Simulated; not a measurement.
# Cr: which magnetic order is lowest

Wanted: the moments of Cr and the energy of each order that was tried.

Calculated with an electronic-structure code; LDA; plane-wave spin-polarised DFT, collinear, default PAW files, self-consistent single point.

### Step 1. The structure

The structure is cubic, space group Im-3m (No. 229). The conventional cell has a = 2.969 Å, b = 2.969 Å, c = 2.969 Å, α = 90.00°, β = 90.00°, γ = 90.00°. Nearest to Cr lie 8 Cr at 2.57 Å.

### Step 2. Run 1 (ferro ++)

A self-consistent run from these starting moments shows which magnetic state they lead to.

All moments start parallel, the simplest order.

input.yaml

```yaml
crystal:
  lattice:
    - [2.9688993551, 0.0, 0.0]
    - [0.0, 2.9688993551, 0.0]
    - [0.0, 0.0, 2.9688993551]
  atoms:
    - { symbol: Cr, position: [0.0, 0.0, 0.0], spin: 2.5 }
    - { symbol: Cr, position: [0.5, 0.5, 0.5], spin: 2.5 }
magnetization:
  spin_polarized: true
kpoints:
  mp_grid: { grid: [12, 12, 12] }
hamiltonian:
  xc: lda
scf:
  occupations: { method: fermi_dirac, width: 0.1 }
  lower_state_search: "off"
checkpoint:
  write: ground.run
  compress: false
  write_wavefunctions: false
  write_every: 100000
output:
  write_density: true
  write_potential: true
  elf: true
  volumetric_format: npy
```

Started as:

```
$ dft run input.yaml --threads 2 --pin off --max-ram 5120MiB --backend cpu --events-out ev --progress --plain --runs-dir out
```

Numbers of over 12 decimals in the logs are rounded to 6 here.

What it wrote:

```text
Engine: dft, aarch64-unknown-linux-gnu
Pseudopotentials: kind: paw
Pseudopotential: Cr, paw, valence charge 14, recommended cutoff 420 eV (normal), Cr.paw
Functional definition: SPW92
  exchange = slater_x
  correlation = pw_c
Crystal: 2 atoms, lattice volume = 26.169 Å³
Basis set: ecut = 420 eV, 485 PW (Γ)
Bands: 21, of which v1, the nominal top of the filled ones, is band 14 counted from 1 (13 counted from 0)
Symmetry: 96 space group operations
Space group: Im-3m (ITA 229), of the structure as read, at distance tolerance 3.0e-5 Å
Magnetic group: BNS 229.140 (UNI 1642), of the structure as read, at distance tolerance 3.0e-5 Å
k-points: 84 of 1728
Non-local potential: Cr, projectors of the file, l = 0: 3, l = 1: 2, l = 2: 3, l = 3: 1
PAW form: soft (Blöchl's): semilocal exchange-correlation on the pseudo side does not see the compensation charge
PAW frozen core: Cr, regenerated for the run's functional, and the local potential with it (the file was generated under x = pbe(κ = 0.804, μ = 0.219515), c = pbe(β = 0.066725))
PAW one-centre angular grid: Cr, 590 points (default); XC on 64 Gauss nodes
Initial density: superposition of atomic densities (chi_scale 0.1, normalization cell)
Starting moments: Σ|m| = 5 μB on 2 of 2 sites
Initial wavefunctions: pseudopotential atomic-orbital guess
Functional: x = slater, c = lda
SCF iter   1: F=—  HF=-6647.617053 eV  |F-HF|=—  |Δ(HF+E_count)|=         —  Δρ=2.93e-1 (↑2.93e-1 ↓8.84e-2)  dr2=1.37e1  dr2_m=7.55e0  M=1.281 μB ∫|m|=1.328 μB  β_m=0.30  ethr=3.10e-3  ⟨swp⟩=4.0  Hψ=12196  notcnv=0
preconditioner: auto → none  [metal: Δε(μ)=0.009 eV  Ē_g=6.265 eV  σ=0.100 eV  W_gap=0.02  n_scr=6 (ndim 8)  ℏωp=25.1 eV  f_vac=0.000  D(μ)=2.27/eV (n_scr^D=26)  sad-step TF]
SCF iter   2: F=—  HF=-6645.489291 eV  |F-HF|=—  |Δ(HF+E_count)|=    2.13e0  Δρ=1.83e-1 (↑1.83e-1 ↓8.57e-2)  dr2=3.68e0  dr2_m=3.98e0  M=1.135 μB ∫|m|=1.191 μB  β_m=0.30  ethr=3.10e-3  ⟨swp⟩=2.0  Hψ=7994  notcnv=0  defer=82
SCF iter   3: F=—  HF=-6644.949440 eV  |F-HF|=—  |Δ(HF+E_count)|=   5.40e-1  Δρ=1.00e-1 (↑8.33e-2 ↓1.00e-1)  dr2=9.42e-2  dr2_m=1.96e0  M=1.136 μB ∫|m|=1.156 μB  β_m=0.30  ethr=3.10e-3  ⟨swp⟩=2.4  Hψ=7045  notcnv=0  defer=75
SCF iter   4: F=—  HF=-6645.132380 eV  |F-HF|=—  |Δ(HF+E_count)|=   1.83e-1  Δρ=9.33e-2 (↑9.33e-2 ↓6.83e-2)  dr2=1.67e-1  dr2_m=1.56e0  M=0.769 μB ∫|m|=0.804 μB  β_m=0.30  ethr=3.37e-4  ⟨swp⟩=2.2  Hψ=7967  notcnv=0  defer=16
SCF iter   5: F=—  HF=-6645.244297 eV  |F-HF|=—  |Δ(HF+E_count)|=   1.12e-1  Δρ=6.37e-2 (↑6.10e-2 ↓6.37e-2)  dr2=2.01e-3  dr2_m=9.32e-1  M=0.648 μB ∫|m|=0.681 μB  β_m=0.30  ethr=3.37e-4  ⟨swp⟩=2.3  Hψ=6432  notcnv=0  defer=16
SCF iter   6: F=—  HF=-6645.348263 eV  |F-HF|=—  |Δ(HF+E_count)|=   1.04e-1  Δρ=5.05e-2 (↑4.98e-2 ↓5.05e-2)  dr2=3.09e-4  dr2_m=6.03e-1  M=0.521 μB ∫|m|=0.552 μB  β_m=0.30  ethr=7.19e-6  ⟨swp⟩=2.2  Hψ=6453  notcnv=0  defer=11
SCF iter   7: F=—  HF=-6645.415298 eV  |F-HF|=—  |Δ(HF+E_count)|=   6.70e-2  Δρ=4.08e-2 (↑3.95e-2 ↓4.08e-2)  dr2=4.97e-4  dr2_m=3.87e-1  M=0.424 μB ∫|m|=0.452 μB  β_m=0.30  ethr=1.10e-6  ⟨swp⟩=2.3  Hψ=6394  notcnv=0  defer=11
SCF iter   8: F=—  HF=-6645.456175 eV  |F-HF|=—  |Δ(HF+E_count)|=   4.09e-2  Δρ=3.27e-2 (↑3.27e-2 ↓3.23e-2)  dr2=5.46e-5  dr2_m=2.53e-1  M=0.340 μB ∫|m|=0.365 μB  β_m=0.30  ethr=1.10e-6  ⟨swp⟩=2.0  Hψ=5976  notcnv=0  defer=11
Mixer restart at iter 8: flushing history
spin-set hold released at iteration 8 (site moments contracting): the magnetisation degrees of freedom join the quasi-Newton model from the next iteration; the mixer history was flushed
SCF iter   9: F=—  HF=-6645.483047 eV  |F-HF|=—  |Δ(HF+E_count)|=   2.69e-2  Δρ=2.64e-2 (↑2.64e-2 ↓2.61e-2)  dr2=3.52e-5  dr2_m=1.65e-1  M=0.273 μB ∫|m|=0.296 μB  β_m=0.51  ethr=1.95e-7  ⟨swp⟩=2.5  Hψ=6377  notcnv=0  defer=11
SCF iter  10: F=—  HF=-6645.531565 eV  |F-HF|=—  |Δ(HF+E_count)|=   4.85e-2  Δρ=5.54e-3 (↑5.54e-3 ↓5.52e-3)  dr2=1.33e-7  dr2_m=7.35e-3  M=0.056 μB ∫|m|=0.065 μB  β_m=0.77  ethr=1.26e-7  ⟨swp⟩=3.0  Hψ=7593  notcnv=0  defer=11
SCF iter  11: F=—  HF=-6645.533906 eV  |F-HF|=—  |Δ(HF+E_count)|=   2.34e-3  Δρ=1.82e-4 (↑1.82e-4 ↓1.66e-4)  dr2=8.09e-7  dr2_m=6.68e-6  M=-0.000 μB ∫|m|=0.003 μB  β_m=0.88  ethr=3.57e-10  ⟨swp⟩=6.7  Hψ=16341  notcnv=0
SCF iter  12: F=—  HF=-6645.533921 eV  |F-HF|=—  |Δ(HF+E_count)|=   1.56e-5  Δρ=3.82e-5 (↑3.82e-5 ↓2.19e-5)  dr2=2.12e-7  dr2_m=1.56e-7  M=0.000 μB ∫|m|=0.000 μB  β_m=0.88  ethr=4.76e-10  ⟨swp⟩=2.8  Hψ=6946  notcnv=0
SCF iter  13: F=—  HF=-6645.533921 eV  |F-HF|=—  |Δ(HF+E_count)|=   2.64e-7  Δρ=3.06e-5 (↑2.50e-5 ↓3.06e-5)  dr2=5.90e-7  dr2_m=7.28e-9  M=-0.000 μB ∫|m|=0.000 μB  β_m=0.66  ethr=3.57e-10  ⟨swp⟩=3.9  Hψ=10849  notcnv=0
iter 14 did not close the SCF: its close was put off for a magnetic moment that had not settled (scf_convergence_deferred on its scf_iter line)
SCF iter  14: F=-6645.533921 eV  HF=-6645.533921 eV  |F-HF|=5.64e-9  |Δ(HF+E_count)|=   1.57e-7  Δρ=7.33e-6 (↑7.33e-6 ↓5.68e-6)  dr2=1.62e-8  dr2_m=5.05e-9  M=-0.000 μB ∫|m|=0.000 μB  β_m=0.71  ethr=3.57e-10  ⟨swp⟩=1.0  Hψ=10413  notcnv=0
iter 15 did not close the SCF: its close was put off for a magnetic moment that had not settled (scf_convergence_deferred on its scf_iter line)
SCF iter  15: F=-6645.533921 eV  HF=-6645.533921 eV  |F-HF|=9.37e-11  |Δ(HF+E_count)|=   5.51e-9  Δρ=1.07e-6 (↑1.07e-6 ↓8.38e-7)  dr2=2.08e-10  dr2_m=1.57e-10  M=-0.000 μB ∫|m|=0.000 μB  β_m=0.85  ethr=5.80e-11  ⟨swp⟩=1.0  Hψ=8416  notcnv=0
SCF iter  16: F=-6645.533921 eV  HF=-6645.533921 eV  |F-HF|=1.82e-12  |Δ(HF+E_count)|=  2.70e-10  Δρ=1.10e-7 (↑1.10e-7 ↓9.84e-8)  dr2=3.36e-12  dr2_m=1.49e-12  M=-0.000 μB ∫|m|=0.000 μB  ethr=1.00e-12  ⟨swp⟩=1.0  Hψ=8593  notcnv=0
WARN: the starting moments were not kept: the SCF closed with an absolute magnetisation of 1.1e-6 μB, where they sum to 5 μB in size (2 sites). That is at most 0.1 of that sum. Measured as dr2_m measures the in/out step, that magnetisation stands 1.4e-13 eV from none, at or under the dr2_threshold of 1.0e-7 eV: it is no larger than a step whose dr2_m would equal this threshold. The system may hold no moment; this SCF [...]
SCF 1 converged in 16 iterations: F = -6645.533921 eV  dr2 = 3.36e-12
  greatest PAW one-centre occupation: 1.000 electrons in one spin orbital (limit 2), on the Cr atom at site 1 (counted from 0), in its partial waves of l = 0
SCF converged after 16 iterations
Magnetization: -0.0000 μB (14.0000 up, 14.0000 down)
Absolute magnetization: 0.0000 μB (∫|ρ↑−ρ↓|, with the PAW one-centre terms)
Spin contamination: 0.0000 ħ² per cell (⟨S²⟩ above its minimum at these occupations)
Per-site moments (μB) at R_I (Å): [(-3.092115883697092e-7, 1.060596), (-3.092115883697092e-7, 1.060596)]
Free energy (F): -6645.533921 eV
Harris-Foulkes:  -6645.533921 eV  (|F-HF|=1.82e-12)
Internal energy: -6645.476480 eV  (E = F + TS)
E sigma→0 (E₀):  -6645.505201 eV
Entropy (-TS):   -0.057441 eV (-28.720 meV/atom)
Fermi energy:    16.423579 eV
--- Per-component energies (eV) ---
  E_band       = -363.399126
  E_kinetic    = 680.552568
  E_local      = -2574.558789  (includes V_loc(G=0)·N_el)
  E_nonlocal   = 164.491180
  E_hartree    = 1098.313730
  E_xc         = -275.704821
  E_vxc        = -353.576662  (∫ρ·V_xc dr)
  E_paw        = -2279.729673  (= ΣΔE_a)
  E_vpaw       = -476.935588  (= ΣTr[D̂ρ^β])
  E_aug_tail   = 0.000580  (compensation charges beyond the density's cutoff)
  E_ewald      = -3459.571505
  E_core_change = 0.730249  (= ΣΔE_core)
  E_smearing   = -0.057441  (= −TS)
  E_closure    = 0.000000  (closes the sum)
  Σ components = -6645.533921   (vs F -6645.533921, Δ=0.00e0)
--- Band table (eV; the first three rows and the last of 168) ---
  k-point 0 ↑: bands = [... 10 lower, 12.7785, 15.6651, 15.6651, 15.6651, 17.3634, 17.3634, 18.5256, 18.5256, ... 3 higher]
  k-point 1 ↑: bands = [... 10 lower, 12.8472, 15.6599, 15.6599, 15.7098, 17.2766, 17.3970, 18.3580, 18.3580, ... 3 higher]
  k-point 2 ↑: bands = [... 10 lower, 13.0503, 15.6527, 15.6527, 15.8418, 17.0234, 17.4913, 17.9360, 17.9360, ... 3 higher]
  k-point 83 ↓: bands = [... 10 lower, 14.4119, 14.4119, 14.4119, 14.4119, 17.6811, 17.6811, 17.6811, 17.6811, ... 3 higher]
```

Run time: 5.2 s. Hardware: 2 threads of Arm Neoverse V1, shared host; peak memory 0.32 GiB.

The site moment vanishes on all atoms.

The run ends non-magnetic by the rule used here (no moment over 0.15 μB; the largest is 0.000).

Valence density in the ac plane at fractional y = 0.000, with atoms of Cr within 0.2 Å of it. It is the smooth field of the valence electrons, not physical close to the nuclei.

Ten steps, logarithmic in the rise over the least value, from '_' (0 e/Å³) to '@' (23 e/Å³):
```
@@@@##++::____________::++##@@
%%##**==::____________::==**##
**++==::..____________..::==++
--::::..________________..::::
..____________________________
______________________________
______________________________
______________________________
______________________________
..____________________________
--::::..________________..::::
**++==::..____________..::==++
%%##**==::____________::==**##
@@@@##++::____________::++##@@
@@@@%%**--..________..--**%%@@
```
Columns run along a (3.0 Å), rows up along c (3.0 Å). Atoms in or near the plane, at fractional coordinates: Cr at (0.00, 0.00).

ELF in the ac plane at fractional y = 0.000, with atoms of Cr within 0.2 Å of it. It is the smooth field of the valence electrons, not physical close to the nuclei.

Ten even steps from '0' (0.09) to '9' (0.96):
```
998510133101589
886300233200368
553101344310135
110012344321001
000123444432100
112334433443321
333444333344433
333444333344433
112334433443321
000123444432100
110012344321001
553101344310135
886300233200368
998510133101589
998510133101589
```
Columns run along a (3.0 Å), rows up along c (3.0 Å). Atoms in or near the plane, at fractional coordinates: Cr at (0.00, 0.00).

### Step 3. Order 2, typed as antiferro +−

Opposed moments come next; the k mesh has the same density, so that energies compare.

input.yaml, the sections that differ from step 2:

```yaml
crystal:
  lattice:
    - [2.9688993551, 0.0, 0.0]
    - [0.0, 2.9688993551, 0.0]
    - [0.0, 0.0, 2.9688993551]
  atoms:
    - { symbol: Cr, position: [0.0, 0.0, 0.0], spin: 2.5 }
    - { symbol: Cr, position: [0.5, 0.5, 0.5], spin: -2.5 }
# magnetization, kpoints, hamiltonian, scf, checkpoint: as in step 2
# output: removed
```

What it wrote:

```text
[...]
Crystal: 2 atoms, lattice volume = 26.169 Å³
Basis set: ecut = 420 eV, 485 PW (Γ)
Bands: 21, of which v1, the nominal top of the filled ones, is band 14 counted from 1 (13 counted from 0)
Symmetry: 48 space group operations
[...]
k-points: 84 of 1728
[...]
Starting moments: Σ|m| = 5 μB on 2 of 2 sites
Starting magnetic order: antiferromagnet; a translation exchanges its spin sublattices: spin-degenerate at every k-point
[...]
SCF iter   1: F=—  HF=-6648.707089 eV  |F-HF|=—  |Δ(HF+E_count)|=         —  Δρ=1.64e-1 (↑1.64e-1 ↓1.64e-1)  dr2=1.24e1  dr2_m=3.11e0  M=0.000 μB ∫|m|=2.880 μB  β_m=0.30  ethr=3.10e-3  ⟨swp⟩=4.1  Hψ=6166  notcnv=0
[...]
SCF iter  15: F=-6645.569477 eV  HF=-6645.569477 eV  |F-HF|=1.66e-10  |Δ(HF+E_count)|=   3.54e-8  Δρ=2.03e-6 (↑2.03e-6 ↓2.03e-6)  dr2=7.76e-11  dr2_m=9.64e-10  M=0.000 μB ∫|m|=2.534 μB  ethr=3.02e-11  ⟨swp⟩=1.0  Hψ=5068  notcnv=0
SCF 1 converged in 15 iterations: F = -6645.569477 eV  dr2 = 7.76e-11
[...]
SCF converged after 15 iterations
Magnetization: 0.0000 μB (14.0000 up, 14.0000 down)
Absolute magnetization: 2.5341 μB (∫|ρ↑−ρ↓|, with the PAW one-centre terms)
[...]
Per-site moments (μB) at R_I (Å): [(1.191386, 1.060596), (-1.191386, 1.060596)]
Free energy (F): -6645.569477 eV
[...]
Internal energy: -6645.538563 eV  (E = F + TS)
E sigma→0 (E₀):  -6645.554020 eV
Entropy (-TS):   -0.030914 eV (-15.457 meV/atom)
Fermi energy:    16.425169 eV
[...]
```

It took 2.1 s on 2 threads; peak memory 0.31 GiB.

Site moment by atom:

```tsv
atom	site moment (μB)
Cr1	1.19
Cr2	-1.19
```

The run ends antiferromagnetic, with moments up to 1.19 μB, 17.8 meV an atom below the first run in free energy.

### Step 4. Order 3, typed as antiferro q=(0,1/2,1/2) +−+−

Wavevectors q are in fractions of the reciprocal vectors of the first cell as typed.

This order needs a doubled cell of 4 atoms.

input.yaml, the sections that differ from step 3:

```yaml
crystal:
  lattice:
    - [2.9688993551, 0.0, 0.0]
    - [0.0, 5.9377987102, 0.0]
    - [0.0, 2.9688993551, 2.9688993551]
  atoms:
    - { symbol: Cr, position: [0.0, 0.0, 0.0], spin: 2.5 }
    - { symbol: Cr, position: [0.0, 0.5, 0.0], spin: -2.5 }
    - { symbol: Cr, position: [0.5, 0.0, 0.5], spin: 2.5 }
    - { symbol: Cr, position: [0.5, 0.5, 0.5], spin: -2.5 }
kpoints:
  mp_grid: { grid: [12, 6, 12] }
# magnetization, hamiltonian, scf, checkpoint: as in step 3
```

What it wrote:

```text
[...]
Crystal: 4 atoms, lattice volume = 52.338 Å³
Basis set: ecut = 420 eV, 1021 PW (Γ)
Bands: 40, of which v1, the nominal top of the filled ones, is band 28 counted from 1 (27 counted from 0)
Symmetry: 16 space group operations
[...]
k-points: 175 of 864
[...]
Starting moments: Σ|m| = 10 μB on 4 of 4 sites
[...]
Per-site moments (μB) at R_I (Å): [(-9.7890555895152e-7, 1.060596), (9.7890555895152e-7, 1.060596), (-9.789055590263468e-7, 1.060596), (9.789055590263461e-7, 1.060596)]
Free energy (F): -13291.067843 eV
[...]
Internal energy: -13290.952961 eV  (E = F + TS)
E sigma→0 (E₀):  -13291.010402 eV
Entropy (-TS):   -0.114882 eV (-28.720 meV/atom)
Fermi energy:    16.423579 eV
[...]
[key lines of the parts left out:]
SCF converged after 21 iterations
Magnetization: 0.0000 μB (28.0000 up, 28.0000 down)
```

Run time: 20 s. Hardware: 2 threads; peak memory 0.63 GiB.

The site moment vanishes on all atoms.

The run ends non-magnetic by the rule used here (no moment over 0.15 μB; the largest is 0.000).

### Step 5. Run 4 (antiferro q=(0,0,1/2) +−+−)

The density is converged from the given moments; the state reached depends on that start.

The cell is doubled to 4 atoms to hold this order.

This run holds the same structure in another cell (b 5.938 → 2.969 Å, c 4.199 → 5.938 Å, α 45.0 → 90.0°).

input.yaml, the sections that differ from step 4:

```yaml
crystal:
  lattice:
    - [2.9688993551, 0.0, 0.0]
    - [0.0, 2.9688993551, 0.0]
    - [0.0, 0.0, 5.9377987102]
  atoms:
    - { symbol: Cr, position: [0.0, 0.0, 0.0], spin: 2.5 }
    - { symbol: Cr, position: [0.0, 0.0, 0.5], spin: -2.5 }
    - { symbol: Cr, position: [0.5, 0.5, 0.25], spin: 2.5 }
    - { symbol: Cr, position: [0.5, 0.5, 0.75], spin: -2.5 }
kpoints:
  mp_grid: { grid: [12, 12, 6] }
# magnetization, hamiltonian, scf, checkpoint: as in step 4
```

What it wrote:

```text
[...]
Crystal: 4 atoms, lattice volume = 52.338 Å³
Basis set: ecut = 420 eV, 983 PW (Γ)
Bands: 40, of which v1, the nominal top of the filled ones, is band 28 counted from 1 (27 counted from 0)
Symmetry: 16 space group operations
[...]
k-points: 112 of 864
[...]
Starting moments: Σ|m| = 10 μB on 4 of 4 sites
[...]
Per-site moments (μB) at R_I (Å): [(-2.334743442741635e-6, 1.060596), (2.3347434427416334e-6, 1.060596), (-2.3347434427416334e-6, 1.060596), (2.334743442741635e-6, 1.060596)]
Free energy (F): -13291.067843 eV
[...]
Internal energy: -13290.952960 eV  (E = F + TS)
E sigma→0 (E₀):  -13291.010402 eV
Entropy (-TS):   -0.114882 eV (-28.721 meV/atom)
Fermi energy:    16.423577 eV
[...]
[key lines of the parts left out:]
SCF converged after 20 iterations
Magnetization: 0.0000 μB (28.0000 up, 28.0000 down)
```

The job ended after 13 s (2 threads; peak memory 0.51 GiB; 26 s of CPU time).

The run ends non-magnetic by the rule used here (no moment over 0.15 μB; the largest is 0.000).

### Step 6. Ranking

Lowest of the starts tried; no proof of the ground state; «order kept» is no where a typed moment turned over or fell under 0.15 μB. Ranking, by row:

```tsv
typed order	final state	order kept	energy over the lowest (meV an atom)	energy (meV a magnetic atom)	largest moment (μB)	net moment (μB a cell)	atoms
antiferro +-	antiferromagnetic	yes	0	0	1.191	0	2
antiferro q=(0,1/2,1/2) +-+-	non-magnetic	no	17.78	17.78	0	0	4
ferro ++	non-magnetic	no	17.78	17.78	0	0	2
antiferro q=(0,0,1/2) +-+-	non-magnetic	no	17.78	17.78	0	0	4
```

### Step 7. Results

| Quantity | Value |
| --- | --- |
| lowest state found | antiferromagnetic (typed antiferro +−) |
| largest site moment in that state | 1.19 μB |
| net moment a cell in that state | 0 μB |
| next state | non-magnetic, 17.8 meV a magnetic atom higher |

**Reading.** Of the runs that finished, the antiferromagnetic state from the start «antiferro +−» lies lowest, with moments up to 1.19 μB, 18 meV a magnetic atom below the next, a non-magnetic state. That difference is the free energy gained by forming the moments at this smearing; at zero width it is larger. 3 of 4 starts lost or turned typed moments, so their energies belong to the state reached, not the one typed. These are free energies at a smearing of 0.1 eV.

Caveats: Only free energies at a smearing of 0.1 eV are compared; with states at the Fermi level the differences shift at zero width. Only the starts of this study were tried; further patterns, canted and longer-period orders are not in the ranking. The cell is a computed entry of a database, at its computed volume; whether it is the phase that this substance takes at low temperature was not checked, so the results belong to this structure alone. The program's own search for lower states was off in the run that this rests on.

[Logs and program files are shortened in this print: banners, set-up blocks, solver, clock and traceback lines can be left out without a mark of their own.]

[Logs are printed without paths, hosts, clocks, repeated set-up lines and the standing remarks that a program may print on its own settings, such as how far it seeks lower states.]

[Hosts, paths, dates, database ids (printed as entryN), source tags and the programs' standing remarks are cut or masked in the printed files.]

[Where a cell is said to come from a database of computed structures, the database is the Materials Project.]
